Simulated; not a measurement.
# AlAs (F-43m) under biaxial strain in the (001) plane, part 2 of 3

Wanted: the shifts of the zone-centre modes of AlAs (F-43m) with strain.

DFT LDA, scalar-relativistic, plane waves, PAW; PAW set soft_1.

So far. Step 3 (Tight relaxation): The forces vanish by symmetry and the pressure is 0.004 GPa, within the tolerances set. The cell now holds 22.29 Å³/atom.

### 4. Modes at rest

The modes at rest are the reference of the series, and the response to a field gives the dielectric tensor and the Born charges.

Contents of input.yaml:

```yaml
crystal:
  lattice:
    - [0.0, 2.8144367136, 2.8144367136]
    - [2.8144367136, 0.0, 2.8144367136]
    - [2.8144367136, 2.8144367136, 0.0]
  atoms:
    - { symbol: Al, position: [0.0, 0.0, 0.0] }
    - { symbol: As, position: [0.75, 0.75, 0.75] }
kpoints:
  mp_grid: { grid: [12, 12, 12] }
hamiltonian:
  xc: lda
  pseudopotentials: { kind: paw, paw: { folder: soft_1 }, xc_functional: pbe }
scf:
  occupations: { method: fixed }
output:
  eigenvalues: true
phonons:
  method: dfpt
  dielectric: true
  rigid_motions: translations
```

The run is started by

```console
$ dft run input.yaml --threads 4 --pin off --max-ram 10240MiB --backend cpu --events-out ev --progress --plain --runs-dir out
```

Numbers of over 12 decimals in the logs are rounded to 6 here.

What it wrote:

```text
[...]
Crystal: 2 atoms, lattice volume = 44.587 Å³
Basis set: ecut = 420 eV, 893 PW (Γ), exchange–correlation on 54×54×54 points (8 copies of the dense FFT grid, shifted against one another)
Bands: 13, of which v1, the nominal top of the filled ones, is band 9 counted from 1 (8 counted from 0)
Symmetry: 24 space group operations
k-points: 280 of 1728 (irreducible under 4 space group operations, time reversal used)
[...]
SCF iter   1: F=—  HF=-5287.760356 eV  |F-HF|=—  |Δ(HF+E_count)|=         —  Δρ=3.80e-2  dr2=7.68e-1  ethr=3.10e-3  ⟨swp⟩=4.6  Hψ=18741  notcnv=0  defer=493
[...]
SCF iter   8: F=-5287.495888 eV  HF=-5287.495888 eV  |F-HF|=1.82e-12  |Δ(HF+E_count)|=  3.64e-11  Δρ=1.14e-7  dr2=4.37e-12  ethr=1.00e-12  ⟨swp⟩=7.4  Hψ=21169  notcnv=0
SCF 1 converged in 8 iterations: F = -5287.495888 eV  dr2 = 4.37e-12
[...]
NSCF: frozen V_eff on 1 k-points
DFPT response loops at Γ: preconditioner auto → none (the input reference at scf.mixing.eps_inf says where Resta's filter doesn't serve); β = 0.50; Broyden in place of MSR1
── the response to a field inside a basis, on 12×12×12 k-points: an SCF that follows is theirs, and a resumed run solves both again ──
Bands: 10, of which v1, the nominal top of the filled ones, is band 9 counted from 1 (8 counted from 0)
k-points: 182 of 1728 (irreducible under 6 space group operations, time reversal used)
[...]
Eigensolver: Dense (182 Hₖ)
SCF iter   1: F=—  HF=-5287.494717 eV  |F-HF|=—  |Δ(HF+E_count)|=         —  Δρ=6.94e-5  dr2=8.05e-7  ethr=1.00e-1
[...]
SCF iter   3: F=-5287.494717 eV  HF=-5287.494717 eV  |F-HF|=3.27e-8  |Δ(HF+E_count)|=   4.75e-8  Δρ=8.22e-6  dr2=2.39e-8  ethr=1.57e-9
SCF 1 converged in 3 iterations: F = -5287.494717 eV  dr2 = 2.39e-8
[...]
WARN: field response: ε∞ stands inside a basis, on 12×12×12 points; the force constants stand on the 12×12×12 k-mesh, whose period is 13.70 times the interband length at k = (0.0000, 0.0000, 0.0000), direct gap 1.984 eV, under 14: take them and everything formed from them as unconverged, and compare with a denser kpoints.mp_grid
SCF converged after 8 iterations
Free energy (F): -5287.495888 eV
[...]
Internal energy: -5287.495888 eV  (E = F + TS)
E sigma→0 (E₀):  -5287.495888 eV
Fermi energy:    6.043987 eV
[...]
--- Band table (eV; the first three rows and the last of 280) ---
  k-point 0: bands = [... 5 lower, -5.9591, 6.0440, 6.0440, 6.0440, 8.0283, 10.3417, 10.3417, 10.3417]
  k-point 1: bands = [... 5 lower, -5.8896, 5.2413, 5.9668, 5.9668, 8.5724, 10.4488, 10.4804, 10.4804]
  k-point 2: bands = [... 5 lower, -5.6872, 3.9069, 5.7786, 5.7786, 8.8268, 10.7800, 10.7800, 11.2211]
  k-point 279: bands = [... 5 lower, -3.9289, 0.9115, 2.7916, 3.1605, 10.3060, 11.7052, 11.7311, 12.0527]
--- Phonons (Γ-DFPT): 2 representative perturbations + reference, on 280 of 1728 k-points (Σ response iterations 6) ---
  k mesh reduced under 4 symmetry operations, with k and −k counted as one. Each operation leaves every solved perturbation unchanged. A smaller set is not considered because the run solves the response to a homogeneous field
  ASR residual: 5.040e-5 → 0.000e0 eV/Å²; symmetrization residual: 7.396e-7 eV/Å²
  ASR residual per site (eV/Å²): 3.87e-5 5.04e-5
  Γ frequencies (cm⁻¹): 0.00 0.00 0.00 358.35 358.35 358.35
  ε∞ (high-frequency dielectric tensor):
        9.438332     0.000000    -0.000000
        0.000000     9.438332     0.000000
       -0.000000     0.000000     9.438332
  ε⁰ (static dielectric tensor: ions relaxed, cell fixed):
       11.437281     0.000000    -0.000000
        0.000000    11.437281     0.000000
       -0.000000     0.000000    11.437281
  ε⁰ − ε∞ (ionic part):
        1.998950     0.000000     0.000000
        0.000000     1.998950    -0.000000
        0.000000    -0.000000     1.998950
  softest optical mode at Γ: 358.35 cm⁻¹; the repairs (sum rule, projections) moved no ω² at Γ by more than (0.66 cm⁻¹)²
  Born effective charges Z* (e; rows j = field, columns β = displacement):
    site 0:
         2.14807    0.00000    0.00000
         0.00000    2.14807    0.00000
        -0.00000    0.00000    2.14807
    site 1:
        -2.14807   -0.00000   -0.00000
        -0.00000   -2.14807   -0.00000
         0.00000   -0.00000   -2.14807
  Z* charge neutrality: 3.174e-5 e pre-enforcement
  solved inside a basis spanned on kpoints, on 12×12×12 k-points, its susceptibility summed on 16×16×16: ε∞ is read to err by 2.7e-2, Z* by 1.6e-2 e (field_mesh: kpoints solves on kpoints); Z* is corrected for what the basis lacks
  optical modes at Γ without the LO–TO term, one row a degenerate level:
      ω (cm⁻¹)  modes    IR ((D/Å)²/amu)
        358.35      3            16.0988
  optical modes at Γ + LO–TO along q̂ = [1.0000, 0.0000, 0.0000]:
      ω (cm⁻¹)  modes    IR ((D/Å)²/amu)
        358.35      2            10.7326
        394.48      1             5.3663
  optical modes at Γ + LO–TO along q̂ = [0.0000, 1.0000, 0.0000]:
      ω (cm⁻¹)  modes    IR ((D/Å)²/amu)
        358.35      2            10.7326
        394.48      1             5.3663
  optical modes at Γ + LO–TO along q̂ = [0.0000, 0.0000, 1.0000]:
      ω (cm⁻¹)  modes    IR ((D/Å)²/amu)
        358.35      2            10.7326
        394.48      1             5.3663
```

Elapsed: 73 s, on 4 threads of Intel Xeon at 2.50GHz (Skylake/Cascade Lake), shared host; peak memory 0.86 GiB.

This step gave:

```
sum-rule residual before enforcement                    : 5.04e-5 eV/Å²
miss of the charge sum rule                             : 3.17e-5 e
estimated error of the dielectric tensor                : 0.02671
estimated error of the Born charges                     : 0.01559 e
point group                                             : -43m
highest optical mode at the zone centre (no LO-TO term) : 358.4 cm⁻¹
lowest optical zone-centre mode                         : 358.4 cm⁻¹
mean high-frequency dielectric constant                 : 9.438
largest Born charge (third of the trace)                : 2.148 e
mean static dielectric constant                         : 11.44
top of the zone-centre spectrum with the field          : 394.5 cm⁻¹
```

Without the LO-TO term. Patterns of degenerate modes are one choice out of their space. The modes at Γ (shares of kinetic energy by element, %):

| mode | frequency (cm⁻¹) | symmetry | Al % | As % |
| --- | --- | --- | --- | --- |
| 1 | 0.0 | acoustic | 26 | 74 |
| 2 | 0.0 | acoustic | 26 | 74 |
| 3 | 0.0 | acoustic | 26 | 74 |
| 4 | 358.4 | T2 | 74 | 26 |
| 5 | 358.4 | T2 | 74 | 26 |
| 6 | 358.4 | T2 | 74 | 26 |

Displacements in mode 5 (358.4 cm⁻¹), the largest set to 1:
```
Al1  0.00  1.00  0.00
As2  0.00 -0.36  0.00
```

Optical modes at the zone centre, without and with the macroscopic field of the longitudinal modes; each column is sorted by frequency, so a row need not hold one and the same mode. Modes with and without the field, by row:

| rank among optical modes | no field (cm⁻¹) | q along (1, 0, 0) (cm⁻¹) |
| --- | --- | --- |
| 1 | 358.4 | 358.4 |
| 2 | 358.4 | 358.4 |
| 3 | 358.4 | 394.5 |

Born charge (rows field, columns displacement) (e), principal values of the symmetric part by kind of site:

| atom | atoms with these values | low | middle | high | mean |
| --- | --- | --- | --- | --- | --- |
| Al1 | 1 | 2.15 | 2.15 | 2.15 | 2.15 |
| As2 | 1 | -2.15 | -2.15 | -2.15 | -2.15 |

In full for Al1:

```
2.15 0.00 0.00
0.00 2.15 0.00
0.00 0.00 2.15
```

High-frequency dielectric tensor:

```
9.44 0.00 0.00
0.00 9.44 0.00
0.00 0.00 9.44
```

Static dielectric tensor (ions relaxed, fixed cell):

```
11.44  0.00  0.00
 0.00 11.44  0.00
 0.00  0.00 11.44
```

Transverse modes. Infrared lines, with heights relative to the strongest:

| position (cm⁻¹) | label | relative intensity |
| --- | --- | --- |
| 358 | T2 | 100 |

Before it was imposed, the acoustic sum rule was missed by 5.0e-5 eV/Å² and the charge sum rule by 3.2e-5 e. Small misses are needed for a sound result but don't prove that mesh and cutoff are converged. The lowest optical mode is real, 358 cm⁻¹.

The log warns of the k mesh: “the force constants stand on the 12×12×12 k-mesh, whose period is 13.70 times the interband length at k = (0.0000, 0.0000, 0.0000), direct gap 1.984 eV, under 14: take them and everything formed from them as unconverged”. So the frequencies of this run count as unconverged too.

### 5. Relaxation of a member: biaxial strain of +4 % in the (001) plane

The cell takes a biaxial strain of +4 % in the (001) plane. The strained lengths are held, while the rest of the cell and the atoms relax.

input.yaml, the sections that differ from step 4:

```yaml
crystal:
  lattice:
    - [0.0, 2.927014182, 2.7254874981]
    - [2.927014182, 0.0, 2.7254874981]
    - [2.927014182, 2.927014182, 0.0]
  atoms:
    - { symbol: Al, position: [0.0, 0.0, 0.0] }
    - { symbol: As, position: [0.75, 0.75, 0.75] }
  conventional_axes: [[-1, 1, 1], [1, -1, 1], [1, 1, -1]]
scf:
  occupations: { method: gaussian, width: 0.02 }
output:
  forces: true
  stress: true
  eigenvalues: true
relax:
  adjacent_minimum: "off"
  f_tol: 0.001
  max_steps: 60
  cell: { stress_tol: 0.01, fix: [a, b, gamma] }
# kpoints, hamiltonian: as in step 4
# phonons: removed
```

What it wrote:

```text
[...]
Crystal: 2 atoms, lattice volume = 46.701 Å³
Basis set: ecut = 420 eV, 925 PW (Γ)
Bands: 13, of which v1, the nominal top of the filled ones, is band 9 counted from 1 (8 counted from 0)
Symmetry: 8 space group operations
[...]
k-points: 163 of 1728 (time reversal used)
[...]
k-point 162: bands = [... 5 lower, -4.0828, 0.6695, 3.2105, 3.2105, 6.8383, 7.3855, 15.6330, 15.6330]
--- Relaxed structure (3 steps of the walk, 3 accepted, 1 SCFs on fresh bases) ---
[...]
cell:  # Å, volume = 46.1611 Å³
    - [0, 2.927014182, 2.693995]
    - [2.927014182, 0, 2.693995]
    - [2.927014182, 2.927014182, 0]
  atoms:
    - { symbol: Al, position: [0, 0, 0] }
    - { symbol: As, position: [0.75, 0.75, 0.75] }
[key lines of the parts left out:]
SCF converged after 5 iterations
Free energy (F): -5287.450507 eV
Fermi energy:    6.378913 eV
P = ⅓ Tr σ = -2.6083 GPa (-26.083 kbar)
```

Run time: 24 s. Hardware: 4 threads; peak memory 0.48 GiB.

The steps of the relaxation:

| step | energy less that of the first step (eV) | largest force component (eV/Å) | pressure (GPa) | volume (Å³) |
| --- | --- | --- | --- | --- |
| 1 | 0.0000 | 0.0000 | -3.29 | 46.70 |
| 2 | -0.0016 | 0.0000 | -2.75 | 46.27 |
| 3 | -0.0017 | 0.0000 | -2.61 | 46.16 |
| 4* | -0.0016 | 0.0000 | -2.61 | 46.16 |

Relaxation steps marked * repeat the geometry before them on a plane-wave basis chosen anew for their cell, so energy and pressure can jump there.

Forces are held to the 8 operations that the run works with; a distortion that breaks them can't arise in this run.

| conventional cell, symmetrised | before | after | change |
| --- | --- | --- | --- |
| a (Å) | 4.139 | 4.139 | -0.0 % |
| b (Å) | 4.139 | 4.139 | -0.0 % |
| c (Å) | 5.451 | 5.388 | -1.2 % |
| volume (Å³/atom) | 23.35 | 23.08 | -1.2 % |

The relaxed structure:

```cif
data_structure
_symmetry_space_group_name_H-M 'P 1'
_symmetry_Int_Tables_number 1
_cell_length_a 3.9781
_cell_length_b 3.9781
_cell_length_c 4.1394
_cell_angle_alpha 58.649
_cell_angle_beta 58.649
_cell_angle_gamma 62.702
_cell_volume 46.16
loop_
_atom_site_label
_atom_site_type_symbol
_atom_site_fract_x
_atom_site_fract_y
_atom_site_fract_z
_atom_site_occupancy
Al1 Al 0.00000 0.00000 0.00000 1
As2 As 0.75000 0.75000 0.75000 1
```

Numbers from this step:

```
pressure          : -2.608 GPa
gap on the k-mesh : 0.9188 eV
volume per atom   : 23.08 Å³
```

The forces vanish by symmetry.

### 6. Modes of this member: biaxial strain of +4 % in the (001) plane

The zone-centre modes follow for biaxial strain of +4 % in the (001) plane, with the response to a field.

input.yaml, the sections that differ from step 5:

```yaml
crystal:
  lattice:
    - [0.0, 2.927014182, 2.6939945323]
    - [2.927014182, 0.0, 2.6939945323]
    - [2.927014182, 2.927014182, 0.0]
  atoms:
    - { symbol: Al, position: [0.0, 0.0, 0.0] }
    - { symbol: As, position: [0.75, 0.75, 0.75] }
scf:
  occupations: { method: fixed }
output:
  eigenvalues: true
phonons:
  method: dfpt
  dielectric: true
  rigid_motions: translations
# kpoints, hamiltonian: as in step 5
# relax: removed
```

What it wrote:

```text
[...]
Crystal: 2 atoms, lattice volume = 46.161 Å³
Basis set: ecut = 420 eV, 917 PW (Γ), exchange–correlation on 60×60×60 points (8 copies of the dense FFT grid, shifted against one another)
Bands: 13, of which v1, the nominal top of the filled ones, is band 9 counted from 1 (8 counted from 0)
Symmetry: 8 space group operations
k-points: 868 of 1728 (irreducible under 1 space group operation, time reversal used)
[...]
SCF iter   1: F=—  HF=-5287.698835 eV  |F-HF|=—  |Δ(HF+E_count)|=         —  Δρ=3.63e-2  dr2=7.43e-1  ethr=3.10e-3  ⟨swp⟩=4.7  Hψ=58291  notcnv=0  defer=1616
[...]
SCF iter   8: F=-5287.450507 eV  HF=-5287.450507 eV  |F-HF|=9.09e-13  |Δ(HF+E_count)|=  1.61e-10  Δρ=7.51e-8  dr2=1.01e-12  ethr=1.00e-12  ⟨swp⟩=7.4  Hψ=66392  notcnv=0
SCF 1 converged in 8 iterations: F = -5287.450507 eV  dr2 = 1.01e-12
[...]
Bands: 10, of which v1, the nominal top of the filled ones, is band 9 counted from 1 (8 counted from 0)
k-points: 468 of 1728 (irreducible under 2 space group operations, time reversal used)
[...]
Eigensolver: Dense (468 Hₖ)
SCF iter   1: F=—  HF=-5287.449694 eV  |F-HF|=—  |Δ(HF+E_count)|=         —  Δρ=7.43e-5  dr2=8.98e-7  ethr=1.00e-1
[...]
SCF iter   3: F=-5287.449694 eV  HF=-5287.449694 eV  |F-HF|=3.69e-8  |Δ(HF+E_count)|=   6.99e-8  Δρ=8.99e-6  dr2=2.92e-8  ethr=1.75e-9
SCF 1 converged in 3 iterations: F = -5287.449694 eV  dr2 = 2.92e-8
[...]
SCF converged after 8 iterations
Free energy (F): -5287.450507 eV
[...]
Internal energy: -5287.450507 eV  (E = F + TS)
E sigma→0 (E₀):  -5287.450507 eV
Fermi energy:    5.919490 eV
[...]
--- Band table (eV; the first three rows and the last of 868) ---
  k-point 0: bands = [... 5 lower, -6.1239, 5.5707, 5.5707, 5.9195, 7.3485, 9.8550, 9.9962, 9.9962]
  k-point 1: bands = [... 5 lower, -6.0572, 4.8491, 5.4785, 5.7621, 7.9349, 9.8790, 10.1202, 10.1816]
  k-point 2: bands = [... 5 lower, -5.8633, 3.5608, 5.2541, 5.6063, 8.2486, 10.2305, 10.3432, 10.8278]
  k-point 867: bands = [... 5 lower, -4.7563, 0.1848, 4.5759, 5.1755, 7.5159, 10.0070, 10.7969, 13.3145]
[...]
k mesh reduced under 1 symmetry operation, with k and −k counted as one. Each operation leaves every solved perturbation unchanged. A smaller set is not considered because the run solves the response to a homogeneous field
  ASR residual: 2.166e-5 → 0.000e0 eV/Å²; symmetrization residual: 1.449e-6 eV/Å²
  ASR residual per site (eV/Å²): 3.95e-6 2.17e-5
  Γ frequencies (cm⁻¹): 0.00 0.00 0.00 336.22 343.06 343.06
  ε∞ (high-frequency dielectric tensor):
       10.016248     0.000000    -0.000000
        0.000000    10.016248     0.000000
       -0.000000     0.000000     9.584009
  ε⁰ (static dielectric tensor: ions relaxed, cell fixed):
       12.481795     0.000000    -0.000000
        0.000000    12.481795     0.000000
       -0.000000     0.000000    11.382894
  ε⁰ − ε∞ (ionic part):
        2.465547    -0.000000    -0.000000
       -0.000000     2.465547     0.000000
       -0.000000     0.000000     1.798885
[...]
Born effective charges Z* (e; rows j = field, columns β = displacement):
    site 0:
         2.32376    0.00000    0.00000
        -0.00000    2.32376    0.00000
        -0.00000    0.00000    1.94535
    site 1:
        -2.32376    0.00000    0.00000
         0.00000   -2.32376    0.00000
         0.00000   -0.00000   -1.94535
  Z* charge neutrality: 1.300e-4 e pre-enforcement
[...]
optical modes at Γ without the LO–TO term, one row a degenerate level:
      ω (cm⁻¹)  modes    IR ((D/Å)²/amu)
        336.22      1             4.4012
        343.06      2            12.5600
  optical modes at Γ + LO–TO along q̂ = [1.0000, 0.0000, 0.0000]:
      ω (cm⁻¹)  modes    IR ((D/Å)²/amu)
        336.22      1             4.4012
        343.06      1             6.2800
        382.96      1             6.2800
  optical modes at Γ + LO–TO along q̂ = [0.0000, 1.0000, 0.0000]:
      ω (cm⁻¹)  modes    IR ((D/Å)²/amu)
        336.22      1             4.4012
        343.06      1             6.2800
        382.96      1             6.2800
  optical modes at Γ + LO–TO along q̂ = [0.0000, 0.0000, 1.0000]:
      ω (cm⁻¹)  modes    IR ((D/Å)²/amu)
        343.06      2            12.5600
        366.42      1             4.4012
```

Run time: 3.9 min. Hardware: 4 threads; peak memory 2 GiB.

Numbers from this step:

```
sum-rule residual before enforcement                    : 2.17e-5 eV/Å²
miss of the charge sum rule                             : 1.30e-4 e
estimated error of the dielectric tensor                : 0.03185
estimated error of the Born charges                     : 0.01563 e
point group                                             : -42m
highest optical mode at the zone centre (no LO-TO term) : 343.1 cm⁻¹
lowest optical zone-centre mode                         : 336.2 cm⁻¹
mean high-frequency dielectric constant                 : 9.872
largest Born charge (third of the trace)                : 2.198 e
mean static dielectric constant                         : 12.12
top of the zone-centre spectrum with the field          : 383.0 cm⁻¹
```

Without the LO-TO term. Patterns of degenerate modes are one choice out of their space. Modes at Γ, with each element's share of the kinetic energy:

| mode | frequency (cm⁻¹) | symmetry | Al % | As % |
| --- | --- | --- | --- | --- |
| 1 | 0.0 | acoustic | 26 | 74 |
| 2 | 0.0 | acoustic | 26 | 74 |
| 3 | 0.0 | acoustic | 26 | 74 |
| 4 | 336.2 | B2 | 74 | 26 |
| 5 | 343.1 | E | 74 | 26 |
| 6 | 343.1 | E | 74 | 26 |

Transverse modes. Infrared lines, with heights relative to the strongest:

| position (cm⁻¹) | label | relative intensity |
| --- | --- | --- |
| 336 | B2 | 35 |
| 343 | E | 100 |

Without the LO-TO term the lowest optical mode is real, 336 cm⁻¹, and the highest lies at 343.1 cm⁻¹.

The log warns of the k mesh: “the force constants stand on the 12×12×12 k-mesh, whose period is 12.50 times the interband length at k = (0.0000, 0.0000, 0.0000), direct gap 1.429 eV, under 14: take them and everything formed from them as unconverged”. So the frequencies of this run count as unconverged too.

(Part 2 of 3 ends here.)

[Logs are printed without paths, hosts, clocks, repeated set-up lines and the standing remarks that a program may print on its own settings, such as how far it seeks lower states.]

[Hosts, paths, dates, database ids (printed as entryN), source tags and the programs' standing remarks are cut or masked in the printed files.]
